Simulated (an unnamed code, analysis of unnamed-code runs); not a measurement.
# H_F in NaF (Fm-3m), charge −1, part 2 of 2

One charge state (−1) of a hydrogen on a lattice site in NaF (Fm-3m), run in a cell of 64 host atoms with 1 F taken out and 1 H put in.

unnamed code; plane-wave PAW DFT, PBEsol; relaxation and single points of a defect supercell at fixed charge in a uniform background.

So far: The structure; Geometry, PBEsol.

## (3) Single point on the relaxed structure

Level of this step: plane-wave PAW DFT, PBEsol; single point of a charged defect supercell on the structure relaxed with PBEsol (unnamed code).

This run also reports how far each state near the gap is spread, and the spin density at the nuclei.

qm1_M1.point/input.yaml reads:

```yaml
crystal:
  checkpoint: "../qm1_M1.relax_smeared.run"
  host: checkpoint
total_charge: -1
basis:
  ecutwfc: 420
  xc_grid: 2
hamiltonian:
  xc: pbesol
kpoints:
  mp_grid: { grid: [1, 1, 1] }
magnetization:
  spin_polarized: true
  initial_magnetization: 1
  spin_locking: { lock_magnetization: hard }
scf:
  occupations: { method: fermi_dirac, width: 0.01 }
  max_iter: 80
output:
  forces: true
  eigenvalues: true
  charged_corrections:
    epsilon: 1.89
    static_epsilon: 5.31
    defect_position: [0.25, 0.5, 0.5]
  eigenstates: { localisation: true }
  populations: true
  efg: {}
  band_densities: [{ bands: [v1, v1] }, { bands: [c1, c1] }]
  write_density: true
  write_potential: true
  volumetric_format: npy
checkpoint:
  read: "../qm1_M1.relax_smeared.run"
  write: "../qm1_M1.point.run"
  compress: false
  write_wavefunctions: false
  write_every: 100000
```

Launch:

```console
$ dft run input.yaml --threads 8 --pin off --max-ram 14131MiB --backend cpu --events-out ev --progress --plain --runs-dir out
```

Numbers of over 12 decimals in the logs are rounded to 6 here.

What it wrote:

```text
[...]
crystal.checkpoint: the structure is that of <dir>, a `relax` run, at its step 4: its result, under pbesol at a charge of -1 e; 64 atoms read, 0 with a starting moment; crystal.structure_sha256 for this input is
[...]
Crystal: 64 atoms, lattice volume = 794.023 Å³
Basis set: ecut = 420 eV, 15515 PW (Γ), exchange–correlation on 128×128×128 points (8 copies of the dense FFT grid, shifted against one another)
Bands: 318, of which v1, the nominal top of the filled ones, is band 254 counted from 1 (253 counted from 0)
Symmetry: 1 space group operations
[...]
k-points: 1
[...]
Starting moments: Σ|m| = 1 μB on 64 of 64 sites; this step starts from the density that it was given
[...]
SCF iter   1: F=—  HF=-72131.222194 eV  |F-HF|=—  |Δ(HF+E_count)|=         —  Δρ=7.65e-7 (↑7.65e-7 ↓7.52e-7)  dr2=2.22e-8  dr2_m=5.21e-11  M=1.000 μB ∫|m|=1.052 μB  β_m=0.30  ethr=1.39e-11  ⟨swp⟩=4.0  Hψ=1565  notcnv=0
[...]
SCF iter   2: F=-72131.222194 eV  HF=-72131.222194 eV  |F-HF|=1.19e-8  |Δ(HF+E_count)|=   8.40e-9  Δρ=5.90e-7 (↑5.90e-7 ↓5.80e-7)  dr2=1.39e-8  dr2_m=3.08e-11  M=1.000 μB ∫|m|=1.052 μB  ethr=4.38e-12  ⟨swp⟩=5.0  Hψ=2354  notcnv=0
SCF 1 converged in 2 iterations: F = -72131.222194 eV  dr2 = 1.39e-8
[...]
SCF converged after 2 iterations
Magnetization: 1.0000 μB (254.0000 up, 253.0000 down)
Absolute magnetization: 1.0580 μB (∫|ρ↑−ρ↓|, with the PAW one-centre terms)
[...]
Per-site moments (μB) at R_I (Å): [(0.00608863, 0.953781), (0.00500405, 0.954120), (0.00509798, 0.952966), [... 61 left out ...]
Free energy (F): -72131.222194 eV
[...]
Internal energy: -72131.222194 eV  (E = F + TS)
E sigma→0 (E₀):  -72131.222194 eV
Fermi energy:    7.179415 (↑ 8.124924, ↓ 5.059463) eV
[...]
--- Forces (eV/Å), atoms counted from 1 ---
  atom   1  Na     0.00314832     0.00282562     0.00001892
  atom   2  Na     0.00339566     0.00366736    -0.00022628
  [... 9 atoms left out ...]
  atom  12  Na    -0.00020191     0.00064198    -0.00224040
  [... 6 atoms left out ...]
  atom  19  Na    -0.00076641    -0.00115349     0.00190372
  [... 4 atoms left out ...]
  atom  24  F      0.00410578     0.00162339    -0.00417133
  atom  25  Na     0.00100458    -0.00044171     0.00104657
  [... 1 atom left out ...]
  atom  27  Na     0.00017117    -0.00048061    -0.00973980
  atom  28  Na     0.00086935    -0.00212216     0.00248100
  [... 2 atoms left out ...]
  atom  31  H     -0.00028696    -0.00676354    -0.00450810
  atom  32  F      0.00409646     0.00613029     0.00472889
  [... 24 atoms left out ...]
  atom  57  Na    -0.00434160     0.00298657    -0.00209279
  [... 4 atoms left out ...]
  atom  62  F      0.00449438     0.00505647     0.00084435
  [... 2 atoms left out ...]
  max |Σ_I F_I| component: 5.37e-4 eV/Å
--- PAW observables at the nuclei: V_zz in 10²¹ V/m², potentials from the cell's mean, atoms counted from 1 ---
  [... 22 lines on atoms farther from the defect left out ...]
  atom  12  Na V_zz =    +0.112593   η = 0.0420   by run symmetry: allowed
            electrostatic potential = -976.329920 V   contact ρ = 5876.386074 e/Å³   contact ρ_s (e/Å³): all electrons +0.147534, valence +0.144105
  [... 12 lines on atoms farther from the defect left out ...]
  atom  19  Na V_zz =    +0.109847   η = 0.1209   by run symmetry: allowed
[...]
atom  24  F  V_zz =    -0.049252   η = 0.7893   by run symmetry: allowed
[...]
atom  25  Na V_zz =    +0.118934   η = 0.0768   by run symmetry: allowed
[...]
atom  27  Na V_zz =    +0.107109   η = 0.0369   by run symmetry: allowed
[...]
atom  28  Na V_zz =    +0.100151   η = 0.0378   by run symmetry: allowed
[...]
atom  31  H  V_zz =    -0.000561   η = 0.3417   by run symmetry: allowed
[...]
atom  32  F  V_zz =    -0.059029   η = 0.7571   by run symmetry: allowed
[...]
atom  57  Na V_zz =    +0.103540   η = 0.0803   by run symmetry: allowed
[...]
atom  62  F  V_zz =    -0.048728   η = 0.7969   by run symmetry: allowed
[...]
--- Charged-cell corrections in eV (Makov–Payne, q = -1.000 e, ε = 1.890 of the electrons, 5.310 with the ions) ---
[...]
E_corr1          = +1.167223  (monopole, q²α_M/2εL)
  F Makov-Payne    = n/a  (the rows are of the electrons' constant alone; dft place-levels tells what screens the charge)
[...]
--- Band table (eV) ---
[...]
--- Löwdin populations: 64 sites ---
  site symbol       q [e]    m [muB]
     0     Na      8.2446     0.0321
     1     Na      8.2393     0.0253
  [... 9 atoms left out ...]
    11     Na      8.2550     0.0085
  [... 6 atoms left out ...]
    18     Na      8.2550     0.0084
  [... 4 atoms left out ...]
    23      F      7.7445     0.0040
    24     Na      8.2550     0.0084
  [... 1 atom left out ...]
    26     Na      8.2549     0.0084
    27     Na      8.2550     0.0084
  [... 2 atoms left out ...]
    30      H      1.5749     0.0404
    31      F      7.7445     0.0040
  [... 24 atoms left out ...]
    56     Na      8.2550     0.0084
  [... 4 atoms left out ...]
    61      F      7.7445     0.0040
  [... 2 atoms left out ...]
  spilling = 0.003076 (of n_electrons = 507.000000)
--- Band densities, each state counted as filled ---
  window                                       electrons  max residual (eV)  cut levels
  bands: [v1, v1]                    1.000000 + 1.000000             1.7e-5           0
  bands: [c1, c1]                    1.000000 + 1.000000             1.7e-5           2
```

It took 6.9 s on 8 threads of Arm Neoverse V2, shared host; peak memory 1.5 GiB; 49 s of CPU time.

States next to the filling edge at the first k-point, on the run's own zero (eigenstates.tsv). The participation number counts the atoms that a state is spread over, of 64; bands count from 0.

```
spin  band  energy (eV)  occupation  participation  largest share on  share
down   247        0.634        1.00           20.9                F5   0.07
down   248        0.635        1.00           17.2                F6   0.11
down   249        0.833        1.00           31.4               F39   0.04
down   250        0.834        1.00           31.5               F39   0.04
down   251        0.834        1.00           31.2                F7   0.04
down   252        2.889        1.00            1.9               H31   0.72
down   253        7.230        0.00           61.4               H31   0.02
down   254        9.196        0.00           36.7               H31   0.06
down   255        9.197        0.00           36.0               H31   0.06
down   256        9.197        0.00           36.1               H31   0.06
down   257        9.468        0.00           41.0               Na4   0.05
  up   248        0.629        1.00           16.6                F6   0.12
  up   249        0.829        1.00           31.4               F39   0.04
  up   250        0.830        1.00           31.5               F39   0.04
  up   251        0.830        1.00           31.3                F7   0.04
  up   252        2.830        1.00            1.9               H31   0.73
  up   253        7.129        1.00           61.4               H31   0.02
  up   254        9.131        0.00           38.3               H31   0.06
  up   255        9.132        0.00           37.4               H31   0.06
  up   256        9.132        0.00           37.2               H31   0.06
  up   257        9.379        0.00           41.1               Na4   0.05
  up   258        9.379        0.00           41.2               F55   0.05
```

Under PBEsol at the zone centre alone, the highest filled state is spin up, spread over 61 of 64 atoms, and the lowest empty one, 0.10 eV above it, is spin down, spread over 61 of 64 atoms.

Valence electrons by atom (Löwdin), nearest atoms first, with the excess over far atoms of the same element, which can also hold differences between inequivalent host sites (the log counts sites from 0):

```
atom  distance from the centre (Å)  electrons  excess
 H31                          0.00      1.575       -
Na28                          2.33      8.255   0.013
Na19                          2.33      8.255   0.012
Na57                          2.33      8.255   0.012
Na25                          2.34      8.255   0.012
Na12                          2.34      8.255   0.012
Na27                          2.34      8.255   0.012
 F62                          3.26      7.744   0.001
```

The atoms' spheres hold 0.22 of the 1 μB, none over 0.03 μB.

Isotropic hyperfine couplings from the contact spin densities (Fermi contact term with core polarisation, no dipolar part), the largest:

```
atom  isotope  distance from the centre (Å)  contact spin density (e/Å³)  A (MHz)
 F39      19F                          8.02                        0.625    389.5
 F48      19F                          5.67                        0.550    342.9
 F38      19F                          5.67                        0.550    342.8
 F45      19F                          5.66                        0.550    342.7
 F40      19F                          5.67                        0.549    342.4
 F13      19F                          5.66                        0.549    342.4
  F6      19F                          5.67                        0.549    342.3
 F37      19F                          5.66                        0.549    342.2
 F64      19F                          5.67                        0.549    342.0
 F54      19F                          5.66                        0.548    341.8
```

Spin density in the ac plane at fractional y = 0.500, through the centre, with atoms of Na and F and H within 0.45 Å of it.

Ten even steps from '_' (-0.21 × 1e-2 e/Å³) to '@' (3.28 × 1e-2 e/Å³), each cell a mean:
```
..__________..____________..__________..____________
____....____________..________....____________..____
____......________......______......______........__
______....________....__________....______....______
..__________..____________..______________________..
..__________..____________--..________....________--
______________________________________..____________
________________________________....________..______
______________________________......______......____
____________....______________....__________....____
________..::==--..__________________________________
________..==@@##::________....________....________..
________..--**++::________________________________..
__________..::....__________________________________
______________________________......________....____
________________________________....______......____
____________________________________________________
__________________________....________....________..
..__________....__________::..________..__________::
__________________________________..________..______
____......________....__________......____......____
____....__________......______....__________......__
____________________..________________________..____
..__________....________....__________....________..
```
Columns run along a (9.3 Å), rows up along c (9.3 Å). Atoms in or near the plane, at fractional coordinates: Na at (0.00, 0.00), Na at (0.25, 0.25), F at (0.00, 0.25), F at (0.25, 0.00), Na at (0.00, 0.50), Na at (0.25, 0.75), F at (0.00, 0.75), H at (0.25, 0.50), Na at (0.50, 0.00), Na at (0.75, 0.25), F at (0.50, 0.25), F at (0.75, 0.00), Na at (0.50, 0.50), Na at (0.75, 0.75) and more.

Electrostatic potential energy in the ac plane at fractional y = 0.500, through the centre, with atoms of Na and F and H within 0.45 Å of it. With pseudopotentials it is smooth inside the atoms' cores, unlike the true potential.

Values in eV, 13 rows by 16 columns, each cell a mean:
```
-30   0   7 -12 -20   4   4 -19 -29  -1   7 -12 -20   4   4 -20
  5   7   7   5   5   6   7   6   5   7   7   5   5   7   7   6
-21   4   4 -23 -33  -1   6 -13 -20   4   4 -21 -32  -1   7 -13
-31   2   3 -29 -41  -3   6 -21 -29   1   3 -30 -42  -3   6 -21
  5   7   6   4   3   6   7   6   5   7   6   3   2   6   7   6
-17   2   7   6   4   8   5 -10 -18   1   7  -5 -10   6   5 -12
-51  -4   7  -5 -16   7   2 -36 -52  -7   5 -26 -35   0   2 -39
 -4   4   7   7   7   8   6  -1  -4   4   7   3   0   7   6  -2
 -2   7   6  -2  -5   4   7   2  -1   7   6  -2  -5   4   7   2
-36  -1   2 -38 -51  -5   5 -27 -35  -1   2 -37 -52  -5   6 -27
 -9   6   5 -10 -17   2   7  -3  -8   6   5  -9 -16   2   7  -3
  2   6   7   6   4   7   6   3   2   5   7   6   4   7   6   3
-44  -3   6 -22 -31   1   3 -31 -44  -4   6 -22 -31   1   3 -32
```
Columns run along a (9.3 Å; values clipped at the 3rd and 97th percentile), rows up along c (9.3 Å). Atoms in or near the plane, at fractional coordinates: Na at (0.00, 0.00), Na at (0.25, 0.25), F at (0.00, 0.25), F at (0.25, 0.00), Na at (0.00, 0.50), Na at (0.25, 0.75), F at (0.00, 0.75), H at (0.25, 0.50), Na at (0.50, 0.00), Na at (0.75, 0.25), F at (0.50, 0.25), F at (0.75, 0.00), Na at (0.50, 0.50), Na at (0.75, 0.75) and more.

Valence density in the ac plane at fractional y = 0.500, through the centre, with atoms of Na and F and H within 0.45 Å of it. It is the smooth field of the valence electrons, not physical close to the nuclei.

Ten even steps from '_' (0 e/Å³) to '@' (17 e/Å³), each cell a mean:
```
**::______..==--________==**::______..==--________==
____________________________________________________
____________________________________________________
____________________________________________________
::..______..--::________..::..______..--::________..
**::______--@@##..____..==**::______--@@##..____..==
==..______::**==________--==..______::**==________--
____________________________________________________
____________________________________________________
____________________________________________________
--..____________________::--..______..::..________::
@@--____________________**@@==______::**==..____..##
**::____________________==**::______..==--________==
____________________________________________________
____________________________________________________
____________________________________________________
::..________::::________..::..______..--::________..
**::______--@@**..____..==**::______--@@##..____..==
==..______::##++________--==..______::**++________--
____________________________________________________
____________________________________________________
____________________________________________________
--__________::..________::--..________::..________::
@@--______::**==..____..##@@==______::**++..____..##
```
Columns run along a (9.3 Å), rows up along c (9.3 Å). Atoms in or near the plane, at fractional coordinates: Na at (0.00, 0.00), Na at (0.25, 0.25), F at (0.00, 0.25), F at (0.25, 0.00), Na at (0.00, 0.50), Na at (0.25, 0.75), F at (0.00, 0.75), H at (0.25, 0.50), Na at (0.50, 0.00), Na at (0.75, 0.25), F at (0.50, 0.25), F at (0.75, 0.00), Na at (0.50, 0.50), Na at (0.75, 0.75) and more.

From the caveats of place-levels on the PBEsol run of this state at the zone centre alone, each cut to its opening words:

- charge −1 (1 μB): it parts from the run at its places by a charge that spreads by about 3.3 Å along one vector (1.6 Å or more is wide), by its potential at epsilon 1.89, taken [...]
- charge −1 (1 μB): its only k-point is the zone centre, where a defect's energies can be off by tenths of an eV or more
- charge −1 (1 μB): a band-filling correction moves a carrier to the host's band edge, which changes its energy by -0.353 eV
- charge −1 (1 μB): its alignment with the host at atomic sites is doubtful: the mean over the far sites moves by -0.0892 eV from their farther parts to their nearer, more than [...]
- charge −1 (1 μB): flagged: stability check not made

## (4) Outcome

| Property | Result |
| --- | --- |
| charge | −1 |
| total moment | 1.00 μB, locked in the input |
| energy gained in the first finished relaxation of this state as set up | 0.31 eV, from the randomly displaced start |
| largest displacement from the ideal sites | 0.02 Å |
| neighbours of H31 | Na 2.33, Na 2.33, Na 2.33, Na 2.34, Na 2.34, Na 2.34 Å |
| move of H31 off its site | 0.01 Å |
| highest filled state at the first k-point | spin up, spread over 61 of 64 atoms |
| lowest empty state at the first k-point | 0.10 eV above it, spin down, spread over 61 of 64 atoms |

What this shows: At charge −1 the cell relaxes by 0.31 eV from its start (a figure that depends in part on that start) in its first finished relaxation; after the last one (PBEsol) atoms stand up to 0.02 Å from the ideal sites; at the first k-point the highest filled state is spread over 61 of 64 atoms and the lowest empty one lies 0.10 eV above it. place-levels (PBEsol) holds charge −1 at 1 μB, and puts (0/−1) at 6.26 eV (with band filling) above the valence top, with a gap of 6.19 eV. The energy fell by 0.314 eV from the randomly displaced start; against the sites as typed, Na27 ends farthest off, by 0.02 Å, once the mean shift is taken out. Against a neutral run at the same places, place-levels reads the difference in charge as wide (3.27 Å where it is widest against the cell, wide from 1.60 Å); the carrier so read can be that of either run. Under PBEsol at the zone centre alone, the place-levels run that reads this state adds a band-filling term of -0.35 eV, which it does where it finds carriers beyond a band edge of the host. Under PBEsol the spin or a carrier reads as spread out; as far as it is, those hyperfine couplings shrink as the cell grows and aren't those of a centre alone. Limits: sampling at the zone centre alone can move energies of charged and open-shell states by tenths of an eV or more in cells of this size; PBEsol makes the gap too small and tends to spread out bound carriers.

[Logs are printed without paths, hosts, clocks, repeated set-up lines and the standing remarks that a program may print on its own settings, such as how far it seeks lower states.]

[Hosts, paths, dates, database ids (printed as entryN), source tags and the programs' standing remarks are cut or masked in the printed files.]

[A defect's name tells the site on which it was built; relaxed atoms can leave that site.]

[For some hosts the program warned that the k-mesh of the response run may be too coarse for force constants and the static dielectric constant; such warnings are not shown here.]
